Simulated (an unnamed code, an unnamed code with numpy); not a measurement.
# WS2 (Tungstenite): photoexcited carriers and the lattice, part 2 of 2

Aim: how do the phonons, stress and gap of WS2 (Tungstenite) respond when electrons are lifted over the gap? The cell was relaxed beforehand at this level; its volume lies 4.8 % under that of the starting entry.

unnamed code; DFT PBEsol+D4, scalar-relativistic, plane waves, PAW.

So far, gap on the ground-state mesh (eV): step 2 (tighter thresholds) 0.811. The relaxed cell has a = 3.131, c = 17.899 Å (conventional setting).

### Step 5. Self-consistent run, excited carriers

File input.yaml:

```yaml
crystal:
  lattice:
    - [1.5654994891, 0.9038415514, 5.9664065464]
    - [-1.5654994891, 0.9038415514, 5.9664065464]
    - [0.0, -1.8076831029, 5.9664065464]
  atoms:
    - { symbol: W, position: [0.9993487181, -0.0006512819, -0.0006512819] }
    - { symbol: S, position: [0.7535998052, 0.7535998052, 0.7535998052] }
    - { symbol: S, position: [0.5783514768, 0.5783514768, 0.5783514768] }
kpoints:
  mp_grid: { grid: [12, 12, 12] }
hamiltonian:
  xc: pbesol
  dispersion: d4
scf:
  occupations: { method: fermi_dirac, width: 0.026, conduction_electrons: 0.03 }
  n_extra_bands: 9
output:
  forces: true
  stress: true
  eigenvalues: true
  populations: true
```

Run with:

```bash
$ dft run input.yaml --threads 4 --pin off --max-ram 8192MiB --backend cpu --events-out ev --progress --plain --runs-dir out
```

Numbers of over 12 decimals in the logs are rounded to 6 here.

The log of the run:

```text
[...]
Crystal: 3 atoms, lattice volume = 50.653 Å³
Basis set: ecut = 420 eV, 997 PW (Γ), FFT grids on a1−a3, a2−a3, a3, exchange–correlation on 48×48×90 points (8 copies of the dense FFT grid, shifted against one another)
Bands: 23, of which v1, the nominal top of the filled ones, is band 13 counted from 1 (12 counted from 0)
Symmetry: 6 space group operations
[...]
k-point 2: bands = [... 9 lower, 9.4412, 9.5705, 10.9673, 11.2470, 14.0213, 14.7652, 14.9519, 15.4401, ... 6 higher]
  k-point 188: bands = [... 9 lower, 8.9495, 10.2784, 10.2784, 12.6039, 14.8298, 14.8298, 14.9278, 14.9278, ... 6 higher]
--- Löwdin populations: 3 sites ---
  site symbol       q [e]
     0      W     13.5884
     1      S      6.0820
     2      S      6.0877
  spilling = 0.009303 (of n_electrons = 26.000000)
[key lines of the parts left out:]
SCF converged after 8 iterations
Free energy (F): -12029.827319 eV
Fermi energy:    12.910164 (holes 12.266200, electrons 13.554128) eV
P = ⅓ Tr σ = -0.0753 GPa (-0.753 kbar)
```

Wall time 5.1 s (4 threads of Arm Neoverse V2, shared host); peak memory 0.51 GiB.

### Step 6. Phonons, excited electrons 0.03 e/cell

input.yaml, as its differences from that of step 5:

```diff
@@ -18,5 +18,5 @@
 output:
-  forces: true
-  stress: true
   eigenvalues: true
-  populations: true
+phonons:
+  method: fd
+  supercell: [1, 1, 1]
```

The log of the run:

```text
[...]
Crystal: 3 atoms, lattice volume = 50.653 Å³
Basis set: ecut = 420 eV, 997 PW (Γ), exchange–correlation on 90×90×90 points (8 copies of the dense FFT grid, shifted against one another)
Bands: 23, of which v1, the nominal top of the filled ones, is band 13 counted from 1 (12 counted from 0)
Symmetry: 6 space group operations
k-points: 189 of 1728 (time reversal used)
[...]
k-point 188: bands = [... 9 lower, 8.9495, 10.2784, 10.2784, 12.6039, 14.8298, 14.8298, 14.9278, 14.9278, ... 6 higher]
[...]
ASR residual: 3.181e-4 → 0.000e0 eV/Å²; symmetrization residual: 9.568e-5 eV/Å²
[...]
largest component of a force at the reference: 1.8e-2 eV/Å
  ASR residual per site (eV/Å²): 1.17e-4 1.21e-4 3.18e-4
  Γ frequencies (cm⁻¹): 0.00 0.00 0.00 300.21 300.21 356.90 356.90 423.91 430.52
[...]
[key lines of the parts left out:]
SCF converged after 11 iterations
Free energy (F): -12029.827319 eV
Fermi energy:    12.910111 (holes 12.266144, electrons 13.554077) eV
```

The job ended after 41 s (4 threads; peak memory 0.91 GiB; 2.6 min of CPU time).

### Step 7. Self-consistent run, excited carriers

input.yaml, the sections that differ from step 6:

```yaml
scf:
  occupations: { method: fermi_dirac, width: 0.026, conduction_electrons: 0.12 }
  n_extra_bands: 9
output:
  forces: true
  stress: true
  eigenvalues: true
  populations: true
# crystal, kpoints, hamiltonian: as in step 6
# phonons: removed
```

The log of the run:

```text
[...]
Crystal: 3 atoms, lattice volume = 50.653 Å³
Basis set: ecut = 420 eV, 997 PW (Γ), FFT grids on a1−a3, a2−a3, a3, exchange–correlation on 48×48×90 points (8 copies of the dense FFT grid, shifted against one another)
Bands: 23, of which v1, the nominal top of the filled ones, is band 13 counted from 1 (12 counted from 0)
Symmetry: 6 space group operations
[...]
k-point 2: bands = [... 9 lower, 9.4386, 9.5620, 10.9556, 11.2358, 14.0170, 14.7616, 14.9441, 15.4319, ... 6 higher]
  k-point 188: bands = [... 9 lower, 8.9477, 10.2692, 10.2692, 12.5870, 14.8235, 14.8235, 14.9219, 14.9219, ... 6 higher]
--- Löwdin populations: 3 sites ---
  site symbol       q [e]
     0      W     13.5865
     1      S      6.0810
     2      S      6.0870
  spilling = 0.009444 (of n_electrons = 26.000000)
[key lines of the parts left out:]
SCF converged after 8 iterations
Free energy (F): -12029.675186 eV
Fermi energy:    12.750561 (holes 11.798481, electrons 13.702642) eV
P = ⅓ Tr σ = 0.0575 GPa (0.575 kbar)
```

Wall time 5.1 s (4 threads); peak memory 0.51 GiB.

The largest force, 0.11 eV/Å, shows that the atoms would still move at this level, mesh and basis.

### Step 8. Phonons, excited electrons 0.12 e/cell

input.yaml, as its differences from that of step 7:

```diff
@@ -18,5 +18,5 @@
 output:
-  forces: true
-  stress: true
   eigenvalues: true
-  populations: true
+phonons:
+  method: fd
+  supercell: [1, 1, 1]
```

The log of the run:

```text
[...]
Crystal: 3 atoms, lattice volume = 50.653 Å³
Basis set: ecut = 420 eV, 997 PW (Γ), exchange–correlation on 90×90×90 points (8 copies of the dense FFT grid, shifted against one another)
Bands: 23, of which v1, the nominal top of the filled ones, is band 13 counted from 1 (12 counted from 0)
Symmetry: 6 space group operations
k-points: 189 of 1728 (time reversal used)
[...]
k-point 188: bands = [... 9 lower, 8.9477, 10.2692, 10.2692, 12.5869, 14.8235, 14.8235, 14.9219, 14.9219, ... 6 higher]
[...]
ASR residual: 2.392e-4 → 0.000e0 eV/Å²; symmetrization residual: 2.852e-4 eV/Å²
[...]
largest component of a force at the reference: 1.1e-1 eV/Å
  ASR residual per site (eV/Å²): 2.39e-4 1.78e-4 1.79e-4
  Γ frequencies (cm⁻¹): 0.00 0.00 0.00 294.28 294.28 354.80 354.80 407.96 412.49
[...]
[key lines of the parts left out:]
SCF converged after 11 iterations
Free energy (F): -12029.675186 eV
Fermi energy:    12.750519 (holes 11.798433, electrons 13.702604) eV
```

It took 44 s on 4 threads; peak memory 0.91 GiB.

### Step 9. Self-consistent run, excited carriers

input.yaml, the sections that differ from step 8:

```yaml
scf:
  occupations: { method: fermi_dirac, width: 0.026, conduction_electrons: 0.3 }
  n_extra_bands: 9
output:
  forces: true
  stress: true
  eigenvalues: true
  populations: true
# crystal, kpoints, hamiltonian: as in step 8
# phonons: removed
```

The log of the run:

```text
[...]
Crystal: 3 atoms, lattice volume = 50.653 Å³
Basis set: ecut = 420 eV, 997 PW (Γ), FFT grids on a1−a3, a2−a3, a3, exchange–correlation on 48×48×90 points (8 copies of the dense FFT grid, shifted against one another)
Bands: 23, of which v1, the nominal top of the filled ones, is band 13 counted from 1 (12 counted from 0)
Symmetry: 6 space group operations
[...]
k-point 2: bands = [... 9 lower, 9.4271, 9.5548, 10.9482, 11.2274, 14.0098, 14.7535, 14.9385, 15.4269, ... 6 higher]
  k-point 188: bands = [... 9 lower, 8.9354, 10.2623, 10.2623, 12.5803, 14.8159, 14.8159, 14.9157, 14.9157, ... 6 higher]
--- Löwdin populations: 3 sites ---
  site symbol       q [e]
     0      W     13.5805
     1      S      6.0804
     2      S      6.0869
  spilling = 0.009699 (of n_electrons = 26.000000)
[key lines of the parts left out:]
SCF converged after 9 iterations
Free energy (F): -12029.284839 eV
Fermi energy:    12.724720 (holes 11.544589, electrons 13.904851) eV
P = ⅓ Tr σ = 1.0482 GPa (10.482 kbar)
```

Elapsed: 5.2 s, on 4 threads; peak memory 0.52 GiB; 20 s of CPU time.

### Step 10. Phonons, excited electrons 0.3 e/cell

input.yaml, as its differences from that of step 9:

```diff
@@ -18,5 +18,5 @@
 output:
-  forces: true
-  stress: true
   eigenvalues: true
-  populations: true
+phonons:
+  method: fd
+  supercell: [1, 1, 1]
```

The log of the run:

```text
[...]
Crystal: 3 atoms, lattice volume = 50.653 Å³
Basis set: ecut = 420 eV, 997 PW (Γ), exchange–correlation on 90×90×90 points (8 copies of the dense FFT grid, shifted against one another)
Bands: 23, of which v1, the nominal top of the filled ones, is band 13 counted from 1 (12 counted from 0)
Symmetry: 6 space group operations
k-points: 189 of 1728 (time reversal used)
[...]
k-point 188: bands = [... 9 lower, 8.9354, 10.2623, 10.2623, 12.5803, 14.8159, 14.8159, 14.9157, 14.9157, ... 6 higher]
[...]
ASR residual: 4.208e-4 → 0.000e0 eV/Å²; symmetrization residual: 1.003e-4 eV/Å²
[...]
largest component of a force at the reference: 3.0e-1 eV/Å
  ASR residual per site (eV/Å²): 4.21e-4 1.98e-4 3.96e-4
  Γ frequencies (cm⁻¹): 0.00 0.00 0.00 283.36 283.36 351.72 351.72 370.29 410.63
[...]
[key lines of the parts left out:]
SCF converged after 11 iterations
Free energy (F): -12029.284839 eV
Fermi energy:    12.724713 (holes 11.544583, electrons 13.904844) eV
```

The job ended after 42 s (4 threads; peak memory 0.91 GiB).

### Step 11. The series

This step: DFT PBEsol+D4, scalar-relativistic, plane waves, PAW (unnamed code with numpy post-processing).

At the cell of the ground state; adiabatic phonons, no LO-TO term. Series, by row:

```
x electrons a cell held in the conduction bands (e/cell)  carriers (cm^-3)  pressure change (GPa)  gap between the band sets (eV)  Fermi level - valence top (eV)  largest force component (eV/Å)  highest Γ mode (cm⁻¹)  lowest optical Γ mode (cm⁻¹)  lowest mode off Γ (cm⁻¹)
                                                       0                 0                 -0.001                          0.8114                               -                         4.00e-4                  437.5                         301.6                         -
                                                    0.03           5.92e20                 -0.076                          0.8196                               -                          0.0179                  430.5                         300.2                         -
                                                    0.12           2.37e21                  0.057                          0.8317                               -                          0.1087                  412.5                         294.3                         -
                                                     0.3           5.92e21                  1.047                          0.8322                               -                          0.2972                  410.6                         283.4                         -
```

The frequency by x electrons a cell held in the conduction bands:

```
x electrons a cell held in the conduction bands (e/cell)  highest Γ mode (cm⁻¹)  lowest optical Γ mode (cm⁻¹)
                                                   0.000                    438                           302
                                                   0.030                    430                           300
                                                   0.120                    412                           294
                                                   0.300                    411                           283
```

### Step 12. Results

* x electrons a cell held in the conduction bands (e/cell), first and last: 0 and 0.3
* carriers (cm^-3), first and last: 0 and 5.92e21
* pressure change (GPa), first and last: -0.001 and 1.047
* gap between the band sets (eV), first and last: 0.8114 and 0.8322
* largest force component (eV/Å), first and last: 4.00e-4 and 0.2972
* highest Γ mode (cm⁻¹), first and last: 437.5 and 410.6
* lowest optical Γ mode (cm⁻¹), first and last: 301.6 and 283.4

**Reading.** With 0.3 excited electrons a cell the highest zone-centre frequency falls by 6.1 %. The highest zone-centre frequency goes from 438 to 411 cm⁻¹ at the last point. At the last point the carriers raise the mean pressure on the clamped cell by 1.0 GPa. Frequencies are ranked by size, not followed by pattern, so where modes cross a single mode can soften far more than these figures show. In the members of the series only the zone centre was solved for the phonons. The ions stay at their ground-state places. The gap column is the Kohn–Sham value and leaves out the change in screened exchange among the carriers. Electrons and holes keep separate Fermi levels, as after a light pulse and before recombination. Spin–orbit coupling is left out, which can shift and split bands of the heavier elements. In the phonons the dispersion term enters with its coefficients frozen at the resting geometry.

[Launcher and loader lines and one remark on files are left out of these logs.]

[Logs are printed without paths, hosts, clocks, repeated set-up lines and the standing remarks that a program may print on its own settings, such as how far it seeks lower states.]

[Hosts, paths, dates, database ids (printed as entryN), source tags and the programs' standing remarks are cut or masked in the printed files.]
